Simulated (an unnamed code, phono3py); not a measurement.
# SrCl2 (Fm-3m): solver, mesh and scattering choices in phono3py, part 2 of 5

The second- and third-order constants of SrCl2 come from an earlier supercell run; what does phono3py make of them?

Experimental results on record:
- thermal conductivity 2.3 W/m/K near room temperature (given in “Predicting the lattice thermal conductivity of solids by solving the Boltzmann transport equation: AFLOW - AAPL an automated, accurate and efficient framework”, 2017, arXiv:1611.05481)

phono3py 4.10.0; DFT r2SCAN, scalar-relativistic, plane waves, PAW; phono3py on the unnamed code's force constants.

So far, κ at 300 K (W/m/K): step 2 (relaxation-time solution) 2.85; step 4 (isotopes none) 2.88; step 5 (q-mesh of the transport sums 3×3×3) 1.02.

### 6. Another q-mesh, third order supercell 2×2×2, supercell 4×4×4 (run 2)

The q-mesh of the transport sums changes, with the same scattering terms.

phono3py.yaml

```yaml
phono3py:
  version: "4.10.0"
  frequency_unit_conversion_factor: 15.633302
  symmetry_tolerance: 1.00000e-05

physical_unit:
  atomic_mass: "AMU"
  length: "angstrom"

space_group:
  type: "Fm-3m"
  number: 225
  Hall_symbol: "-F 4 2 3"

primitive_matrix:
- [  1.000000000000000,  0.000000000000000,  0.000000000000000 ]
- [  0.000000000000000,  1.000000000000000,  0.000000000000000 ]
- [  0.000000000000000,  0.000000000000000,  1.000000000000000 ]

supercell_matrix:
- [   2,   0,   0 ]
- [   0,   2,   0 ]
- [   0,   0,   2 ]

# [primitive_cell block left out]
unit_cell:
  lattice:
  - [     0.000000000000000,     3.497459018300000,     3.497459018300000 ] # a
  - [     3.497459018300000,     0.000000000000000,     3.497459018300000 ] # b
  - [     3.497459018300000,     3.497459018300000,     0.000000000000000 ] # c
  points:
  - symbol: Sr # 1
    coordinates: [  0.000000000000000,  0.000000000000000,  0.000000000000000 ]
    mass: 87.620000
    reduced_to: 1
  - symbol: Cl # 2
    coordinates: [  0.250000000000000,  0.250000000000000,  0.250000000000000 ]
    mass: 35.450000
    reduced_to: 2
  - symbol: Cl # 3
    coordinates: [  0.750000000000000,  0.750000000000000,  0.750000000000000 ]
    mass: 35.450000
    reduced_to: 3

# [supercell block left out]
phonon_supercell_matrix:
- [   4,   0,   0 ]
- [   0,   4,   0 ]
- [   0,   0,   4 ]

# [phonon_primitive_cell block left out]
# [phonon_supercell block left out]
nac:
  born_effective_charge:
  - # 1 (Sr)
    - [  2.459559572623427,  0.000000000000000,  0.000000000000000 ]
    - [  0.000000000000000,  2.459559572623427,  0.000000000000000 ]
    - [  0.000000000000000,  0.000000000000000,  2.459559572623427 ]
  - # 2 (Cl)
    - [ -1.229779786311714,  0.000000000000000,  0.000000000000000 ]
    - [  0.000000000000000, -1.229779786311714,  0.000000000000000 ]
    - [  0.000000000000000,  0.000000000000000, -1.229779786311714 ]
  - # 3 (Cl)
    - [ -1.229779786311714,  0.000000000000000,  0.000000000000000 ]
    - [  0.000000000000000, -1.229779786311714,  0.000000000000000 ]
    - [  0.000000000000000,  0.000000000000000, -1.229779786311714 ]
  dielectric_constant:
    - [  2.759717791830422,  0.000000000000000,  0.000000000000000 ]
    - [  0.000000000000000,  2.759717791830422,  0.000000000000000 ]
    - [  0.000000000000000,  0.000000000000000,  2.759717791830422 ]
  unit_conversion_factor: 14.399645
```

Started as:

```sh
> phono3py phono3py.yaml --mesh 5 5 5 --br --isotope --ts 100 300 600
```

The log of the run:

```text
[banner, memory and clock lines left out]
Rust backend (phonors) using rayon (4 threads).
Running in phono3py.load mode.
Spglib version 2.8.0
----------------------------- General settings -----------------------------
Run mode: conductivity-RTA
HDF5 data compression filter: gzip
Crystal structure was read from "phono3py.yaml".
Supercell (dim): [2 2 2]
Phonon supercell (dim-fc2): [4 4 4]
Primitive matrix:
  [1. 0. 0.]
  [0. 1. 0.]
  [0. 0. 1.]
Spacegroup: Fm-3m (225)
Use -v option to watch primitive cell, unit cell, and supercell structures.
[...]
5.840   (   0.000    1.643    4.294)    4.598
   6.123   (  -0.000   -4.514    1.699)    4.823
=================== End of collection of collisions ===================
----------- Thermal conductivity (W/m-k) with tetrahedron method -----------
#  T(K)        xx         yy         zz         yz         xz         xy
  100.0       6.146      6.146      6.146     -0.000      0.000      0.000
  300.0       2.073      2.073      2.073     -0.000      0.000      0.000
  600.0       1.043      1.043      1.043     -0.000      0.000      0.000

Thermal conductivity related properties were written into
"kappa-m555.hdf5".
Summary of calculation was written in "phono3py.yaml".
```

Run time: 1.2 s. Hardware: 4 threads of Arm Neoverse V1, shared host; peak memory 0.64 GiB.

W/m/K. Kappa, by row:

```csv
T (K),xx,yy,zz,yz,xz,xy
100,6.146,6.146,6.146,0,0,0
300,2.073,2.073,2.073,0,0,0
600,1.043,1.043,1.043,0,0,0
```

This mesh is too coarse for the transport sums: κ at 300 K comes out at 2.07 against 2.85 W/(m K) in the base run.

### 7. Another q-mesh, third order supercell 2×2×2, supercell 4×4×4 (run 3)

The q-mesh of the transport sums changes, with the same scattering terms.

phono3py.yaml is that of step 6.

Started as:

```sh
> phono3py phono3py.yaml --mesh 7 7 7 --br --isotope --ts 100 300 600
```

The log of the run:

```text
[banner, memory and clock lines left out]
Rust backend (phonors) using rayon (4 threads).
Running in phono3py.load mode.
Spglib version 2.8.0
----------------------------- General settings -----------------------------
Run mode: conductivity-RTA
HDF5 data compression filter: gzip
Crystal structure was read from "phono3py.yaml".
Supercell (dim): [2 2 2]
Phonon supercell (dim-fc2): [4 4 4]
Primitive matrix:
  [1. 0. 0.]
  [0. 1. 0.]
  [0. 0. 1.]
Spacegroup: Fm-3m (225)
Use -v option to watch primitive cell, unit cell, and supercell structures.
[...]
5.844   (   6.414    4.446    0.000)    7.804
   6.130   (   1.295   -3.256    0.000)    3.504
=================== End of collection of collisions ===================
----------- Thermal conductivity (W/m-k) with tetrahedron method -----------
#  T(K)        xx         yy         zz         yz         xz         xy
  100.0       7.422      7.422      7.422     -0.000      0.000      0.000
  300.0       2.453      2.453      2.453     -0.000      0.000      0.000
  600.0       1.232      1.232      1.232     -0.000      0.000      0.000

Thermal conductivity related properties were written into
"kappa-m777.hdf5".
Summary of calculation was written in "phono3py.yaml".
```

The job ended after 1.4 s (4 threads; peak memory 0.64 GiB).

W/m/K. Kappa, by row:

```csv
T (K),xx,yy,zz,yz,xz,xy
100,7.422,7.422,7.422,0,0,0
300,2.453,2.453,2.453,0,0,0
600,1.232,1.232,1.232,0,0,0
```

κ at 300 K goes from 2.85 in the base run to 2.45 W/(m K).

### 8. Another q-mesh, third order supercell 2×2×2, supercell 4×4×4 (run 4)

The q-mesh of the transport sums changes, with the same scattering terms.

phono3py.yaml is that of step 7.

Started as:

```sh
> phono3py phono3py.yaml --mesh 11 11 11 --br --isotope --ts 100 300 600
```

The log of the run:

```text
[banner, memory and clock lines left out]
Rust backend (phonors) using rayon (4 threads).
Running in phono3py.load mode.
Spglib version 2.8.0
----------------------------- General settings -----------------------------
Run mode: conductivity-RTA
HDF5 data compression filter: gzip
Crystal structure was read from "phono3py.yaml".
Supercell (dim): [2 2 2]
Phonon supercell (dim-fc2): [4 4 4]
Primitive matrix:
  [1. 0. 0.]
  [0. 1. 0.]
  [0. 0. 1.]
Spacegroup: Fm-3m (225)
Use -v option to watch primitive cell, unit cell, and supercell structures.
[...]
5.896   (   3.743    2.955    0.000)    4.768
   6.127   (   0.961   -2.419    0.000)    2.603
=================== End of collection of collisions ===================
----------- Thermal conductivity (W/m-k) with tetrahedron method -----------
#  T(K)        xx         yy         zz         yz         xz         xy
  100.0       8.323      8.323      8.323     -0.000      0.000      0.000
  300.0       2.708      2.708      2.708     -0.000      0.000      0.000
  600.0       1.358      1.358      1.358     -0.000      0.000      0.000

Thermal conductivity related properties were written into
"kappa-m111111.hdf5".
Summary of calculation was written in "phono3py.yaml".
```

The job ended after 3.1 s (4 threads; peak memory 0.64 GiB; 7.9 s of CPU time).

W/m/K. Kappa, by row:

```csv
T (K),xx,yy,zz,yz,xz,xy
100,8.323,8.323,8.323,0,0,0
300,2.708,2.708,2.708,0,0,0
600,1.358,1.358,1.358,0,0,0
```

κ at 300 K goes from 2.85 in the base run to 2.71 W/(m K).

### 9. Another q-mesh, third order supercell 2×2×2, supercell 4×4×4 (run 5)

The q-mesh of the transport sums changes, with the same scattering terms.

phono3py.yaml is that of step 8.

Started as:

```sh
> phono3py phono3py.yaml --mesh 17 17 17 --br --isotope --ts 100 300 600
```

The log of the run:

```text
[banner, memory and clock lines left out]
Rust backend (phonors) using rayon (4 threads).
Running in phono3py.load mode.
Spglib version 2.8.0
----------------------------- General settings -----------------------------
Run mode: conductivity-RTA
HDF5 data compression filter: gzip
Crystal structure was read from "phono3py.yaml".
Supercell (dim): [2 2 2]
Phonon supercell (dim-fc2): [4 4 4]
Primitive matrix:
  [1. 0. 0.]
  [0. 1. 0.]
  [0. 0. 1.]
Spacegroup: Fm-3m (225)
Use -v option to watch primitive cell, unit cell, and supercell structures.
[...]
5.918   (   0.000    1.262    1.591)    2.031
   6.125   (   0.000   -1.451    0.920)    1.718
=================== End of collection of collisions ===================
----------- Thermal conductivity (W/m-k) with tetrahedron method -----------
#  T(K)        xx         yy         zz         yz         xz         xy
  100.0       8.882      8.882      8.882     -0.000      0.000      0.000
  300.0       2.885      2.885      2.885     -0.000      0.000      0.000
  600.0       1.447      1.447      1.447     -0.000      0.000      0.000

Thermal conductivity related properties were written into
"kappa-m171717.hdf5".
Summary of calculation was written in "phono3py.yaml".
```

Run time: 21 s. Hardware: 4 threads; peak memory 0.64 GiB; 75 s of CPU time.

κ at 300 K goes from 2.85 in the base run to 2.88 W/(m K).

### 10. Another q-mesh, third order supercell 2×2×2, supercell 4×4×4 (run 6)

The q-mesh of the transport sums changes, with the same scattering terms.

phono3py.yaml is that of step 9.

Started as:

```sh
> phono3py phono3py.yaml --mesh 23 23 23 --br --isotope --ts 100 300 600
```

The log of the run:

```text
[banner, memory and clock lines left out]
Rust backend (phonors) using rayon (4 threads).
Running in phono3py.load mode.
Spglib version 2.8.0
----------------------------- General settings -----------------------------
Run mode: conductivity-RTA
HDF5 data compression filter: gzip
Crystal structure was read from "phono3py.yaml".
Supercell (dim): [2 2 2]
Phonon supercell (dim-fc2): [4 4 4]
Primitive matrix:
  [1. 0. 0.]
  [0. 1. 0.]
  [0. 0. 1.]
Spacegroup: Fm-3m (225)
Use -v option to watch primitive cell, unit cell, and supercell structures.
[...]
5.921   (   1.586    1.363    0.000)    2.091
   6.126   (   0.557   -1.218    0.000)    1.340
=================== End of collection of collisions ===================
----------- Thermal conductivity (W/m-k) with tetrahedron method -----------
#  T(K)        xx         yy         zz         yz         xz         xy
  100.0       9.217      9.217      9.217     -0.000      0.000      0.000
  300.0       2.988      2.988      2.988     -0.000      0.000      0.000
  600.0       1.498      1.498      1.498     -0.000      0.000      0.000

Thermal conductivity related properties were written into
"kappa-m232323.hdf5".
Summary of calculation was written in "phono3py.yaml".
```

The job ended after 1.8 min (4 threads; peak memory 0.64 GiB; 6.8 min of CPU time).

W/m/K. Kappa, by row:

```csv
T (K),xx,yy,zz,yz,xz,xy
100,9.217,9.217,9.217,0,0,0
300,2.988,2.988,2.988,0,0,0
600,1.498,1.498,1.498,0,0,0
```

κ at 300 K goes from 2.85 in the base run to 2.99 W/(m K).

### 11. Another q-mesh, third order supercell 2×2×2, supercell 4×4×4 (run 7)

The q-mesh of the transport sums changes, with the same scattering terms.

phono3py.yaml is that of step 10.

Started as:

```sh
> phono3py phono3py.yaml --mesh 29 29 29 --br --isotope --ts 100 300 600
```

The log of the run:

```text
[banner, memory and clock lines left out]
Rust backend (phonors) using rayon (4 threads).
Running in phono3py.load mode.
Spglib version 2.8.0
----------------------------- General settings -----------------------------
Run mode: conductivity-RTA
HDF5 data compression filter: gzip
Crystal structure was read from "phono3py.yaml".
Supercell (dim): [2 2 2]
Phonon supercell (dim-fc2): [4 4 4]
Primitive matrix:
  [1. 0. 0.]
  [0. 1. 0.]
  [0. 0. 1.]
Spacegroup: Fm-3m (225)
Use -v option to watch primitive cell, unit cell, and supercell structures.
[...]
5.924   (   0.000    0.836    0.994)    1.299
   6.126   (   0.000   -0.888    0.538)    1.038
=================== End of collection of collisions ===================
----------- Thermal conductivity (W/m-k) with tetrahedron method -----------
#  T(K)        xx         yy         zz         yz         xz         xy
  100.0       9.392      9.392      9.392     -0.000      0.000      0.000
  300.0       3.039      3.039      3.039     -0.000      0.000      0.000
  600.0       1.524      1.524      1.524     -0.000      0.000      0.000

Thermal conductivity related properties were written into
"kappa-m292929.hdf5".
Summary of calculation was written in "phono3py.yaml".
```

Wall time 6.8 min (4 threads); peak memory 0.64 GiB; 26 min of CPU time.

κ at 300 K goes from 2.85 in the base run to 3.04 W/(m K).

### 12. Mesh convergence

This step: DFT r2SCAN, scalar-relativistic, plane waves, PAW (phono3py 4.10.0).

Series, by row:

```csv
mesh points along each axis,kappa at 100 K (W/m/K),kappa at 300 K (W/m/K),kappa at 600 K (W/m/K),seconds
3,2.872,1.018,0.5143,1.15
5,6.146,2.073,1.043,1.2
7,7.422,2.453,1.232,1.38
11,8.323,2.708,1.358,3.11
15,8.77,2.848,1.428,11.09
17,8.882,2.885,1.447,20.99
23,9.217,2.988,1.498,108.2
29,9.392,3.039,1.524,405.3
```

### 13. Boundary scattering, third order supercell 2×2×2, supercell 4×4×4

A boundary term v/L is added to each rate, a simple model of grains or a thin sample.

This step: DFT r2SCAN, scalar-relativistic, plane waves, PAW; phono3py on the unnamed code's force constants (phono3py 4.10.0).

phono3py.yaml is that of step 11.

Started as:

```sh
> phono3py phono3py.yaml --mesh 15 15 15 --br --isotope --boundary-mfp 0.03 --ts 50 100 150 200 300 400 500 600 800
```

The log of the run:

```text
[banner, memory and clock lines left out]
Rust backend (phonors) using rayon (4 threads).
Running in phono3py.load mode.
Spglib version 2.8.0
----------------------------- General settings -----------------------------
Run mode: conductivity-RTA
HDF5 data compression filter: gzip
Crystal structure was read from "phono3py.yaml".
Supercell (dim): [2 2 2]
Phonon supercell (dim-fc2): [4 4 4]
Primitive matrix:
  [1. 0. 0.]
  [0. 1. 0.]
  [0. 0. 1.]
Spacegroup: Fm-3m (225)
Use -v option to watch primitive cell, unit cell, and supercell structures.
NAC parameters were read from "phono3py.yaml".
fc3 was read from "fc3.hdf5".
fc2 was read from "fc2.hdf5".
----------------------------- Force constants ------------------------------
Max drift of fc3: -0.00000000 (xzx) -0.00000000 (xzx) -0.00000000 (xxz)
Max drift of fc2: -0.00000000 (zz) -0.00000000 (zz)
--------------------------- Calculation settings ---------------------------
Non-analytical term correction (NAC): True
NAC unit conversion factor:  14.39964
BZ integration: Tetrahedron-method
Temperature:  50.0  100.0  150.0  200.0  300.0 ... 800.0
Cutoff frequency: 0.01
Mesh sampling: [ 15 15 15 ]
Generating grid system ... [ 15 15 15 ]
fc3-r2q-transformation over three atoms: True
--------------------------- Phonon calculations ----------------------------
  PRB 50, 13035(R) (1994), PRB 55, 10355 (1997)
  G-cutoff distance: 0.94, Number of G-points: 307, Lambda: 0.16
Running harmonic phonon calculations...
-------------------- Lattice thermal conductivity (RTA) --------------------
Running heat capacity calculations...
Running velocity calculations...
Running isotope scattering calculations with tetrahedron method...
======================= Grid point 0 (1/120) =======================
q-point: ( 0.00  0.00  0.00)
Boundary mean free path (micrometer): 0.03000
Mass variance parameters: 6.10e-05 5.83e-04 5.83e-04
Number of triplets: 120
Frequency     group velocity (x, y, z)     |gv|
  -0.000   (   0.000    0.000    0.000)    0.000
  -0.000   (   0.000    0.000    0.000)    0.000
   0.000   (   0.000    0.000    0.000)    0.000
   4.180   (   0.000    0.000    0.000)    0.000
   4.180   (   0.000    0.000    0.000)    0.000
   4.180   (   0.000    0.000    0.000)    0.000
   5.490   (   0.000    0.000    0.000)    0.000
   5.490   (   0.000    0.000    0.000)    0.000
   5.490   (   0.000    0.000    0.000)    0.000
======================= Grid point 1 (2/120) =======================
q-point: ( 0.07  0.00  0.00)
Boundary mean free path (micrometer): 0.03000
Mass variance parameters: 6.10e-05 5.83e-04 5.83e-04
Number of triplets: 344
Frequency     group velocity (x, y, z)     |gv|
   0.425   ( -14.715   14.715   14.715)   25.487
   0.425   ( -14.715   14.715   14.715)   25.487
   0.676   ( -23.469   23.469   23.469)   40.649
   4.187   (  -0.486    0.486    0.486)    0.843
   4.187   (  -0.486    0.486    0.486)    0.843
   5.472   (   1.258   -1.258   -1.258)    2.179
   5.475   (   1.023   -1.023   -1.023)    1.772
[...]
[117 grid points left out]
======================= Grid point 802 (120/120) =======================
q-point: (-0.27  0.47  0.20)
Boundary mean free path (micrometer): 0.03000
Mass variance parameters: 6.10e-05 5.83e-04 5.83e-04
Number of triplets: 904
Frequency     group velocity (x, y, z)     |gv|
[...]
2.561   (   0.795    7.390   -0.000)    7.433
   2.734   ( -11.611   -7.639   -0.000)   13.898
   3.407   (  -2.477   21.484   -0.000)   21.627
   3.605   (  -0.050  -20.830    0.000)   20.830
   4.558   (   0.882   28.064   -0.000)   28.078
   4.827   (  -1.657  -25.721    0.000)   25.775
   5.911   (   2.592    2.151    0.000)    3.368
   6.127   (   0.777   -1.843    0.000)    2.000
=================== End of collection of collisions ===================
----------- Thermal conductivity (W/m-k) with tetrahedron method -----------
#  T(K)        xx         yy         zz         yz         xz         xy
   50.0       4.367      4.367      4.367     -0.000      0.000      0.000
  100.0       4.027      4.027      4.027     -0.000      0.000      0.000
  150.0       3.255      3.255      3.255     -0.000      0.000      0.000
  200.0       2.694      2.694      2.694     -0.000      0.000      0.000
  300.0       1.996      1.996      1.996     -0.000      0.000      0.000
  400.0       1.588      1.588      1.588     -0.000      0.000      0.000
  500.0       1.321      1.321      1.321     -0.000      0.000      0.000
  600.0       1.133      1.133      1.133     -0.000      0.000      0.000
  800.0       0.884      0.884      0.884     -0.000      0.000      0.000

Thermal conductivity related properties were written into
"kappa-m151515.hdf5".
Summary of calculation was written in "phono3py.yaml".
```

The job ended after 11 s (4 threads; peak memory 0.64 GiB; 38 s of CPU time).

This step gave:

```
κ at 300 K            : 1.996 W/m/K
κ xx, yy, zz at 300 K : 1.996, 1.996, 1.996 W/m/K
```

W/m/K. Kappa, by row:

```csv
T (K),xx,yy,zz,yz,xz,xy
50,4.367,4.367,4.367,0,0,0
100,4.027,4.027,4.027,0,0,0
150,3.255,3.255,3.255,0,0,0
200,2.694,2.694,2.694,0,0,0
300,1.996,1.996,1.996,0,0,0
400,1.588,1.588,1.588,0,0,0
500,1.321,1.321,1.321,0,0,0
600,1.133,1.133,1.133,0,0,0
800,0.884,0.884,0.884,0,0,0
```

κ at 300 K goes from 2.85 in the base run to 2.00 W/(m K).

### 14. Boundary scattering, third order supercell 2×2×2, supercell 4×4×4 (run 2)

A boundary term v/L is added to each rate, a simple model of grains or a thin sample.

phono3py.yaml is that of step 13.

Started as:

```sh
> phono3py phono3py.yaml --mesh 15 15 15 --br --isotope --boundary-mfp 100 --ts 50 100 150 200 300 400 500 600 800
```

The log of the run:

```text
[banner, memory and clock lines left out]
Rust backend (phonors) using rayon (4 threads).
Running in phono3py.load mode.
Spglib version 2.8.0
----------------------------- General settings -----------------------------
Run mode: conductivity-RTA
HDF5 data compression filter: gzip
Crystal structure was read from "phono3py.yaml".
Supercell (dim): [2 2 2]
Phonon supercell (dim-fc2): [4 4 4]
Primitive matrix:
  [1. 0. 0.]
  [0. 1. 0.]
  [0. 0. 1.]
Spacegroup: Fm-3m (225)
Use -v option to watch primitive cell, unit cell, and supercell structures.
[...]
----------- Thermal conductivity (W/m-k) with tetrahedron method -----------
#  T(K)        xx         yy         zz         yz         xz         xy
   50.0      22.099     22.099     22.099     -0.000      0.000      0.000
  100.0       8.757      8.757      8.757     -0.000      0.000      0.000
  150.0       5.708      5.708      5.708     -0.000      0.000      0.000
[...]
600.0       1.428      1.428      1.428     -0.000      0.000      0.000
  800.0       1.072      1.072      1.072     -0.000      0.000      0.000

Thermal conductivity related properties were written into
"kappa-m151515.hdf5".
Summary of calculation was written in "phono3py.yaml".
```

The job ended after 12 s (4 threads; peak memory 0.64 GiB; 39 s of CPU time).

This step gave:

```yaml
kappa_at_300_k: 2.847 W/m/K
kappa_xx_yy_zz_at_300_k: 2.847, 2.847, 2.847 W/m/K
```

W/m/K. Kappa, by row:

```csv
T (K),xx,yy,zz,yz,xz,xy
50,22.1,22.1,22.1,0,0,0
100,8.757,8.757,8.757,0,0,0
150,5.708,5.708,5.708,0,0,0
200,4.268,4.268,4.268,0,0,0
300,2.847,2.847,2.847,0,0,0
400,2.138,2.138,2.138,0,0,0
500,1.712,1.712,1.712,0,0,0
600,1.428,1.428,1.428,0,0,0
800,1.072,1.072,1.072,0,0,0
```

κ at 300 K goes from 2.85 in the base run to 2.85 W/(m K).

(Continued in part 3 of 5.)

[Logs are printed without paths, hosts, clocks, repeated set-up lines and the standing remarks that a program may print on its own settings, such as how far it seeks lower states.]

[Hosts, paths, dates, database ids (printed as entryN), source tags and the programs' standing remarks are cut or masked in the printed files.]

[A step with changed settings may run another functional than the one named; its input shows which.]
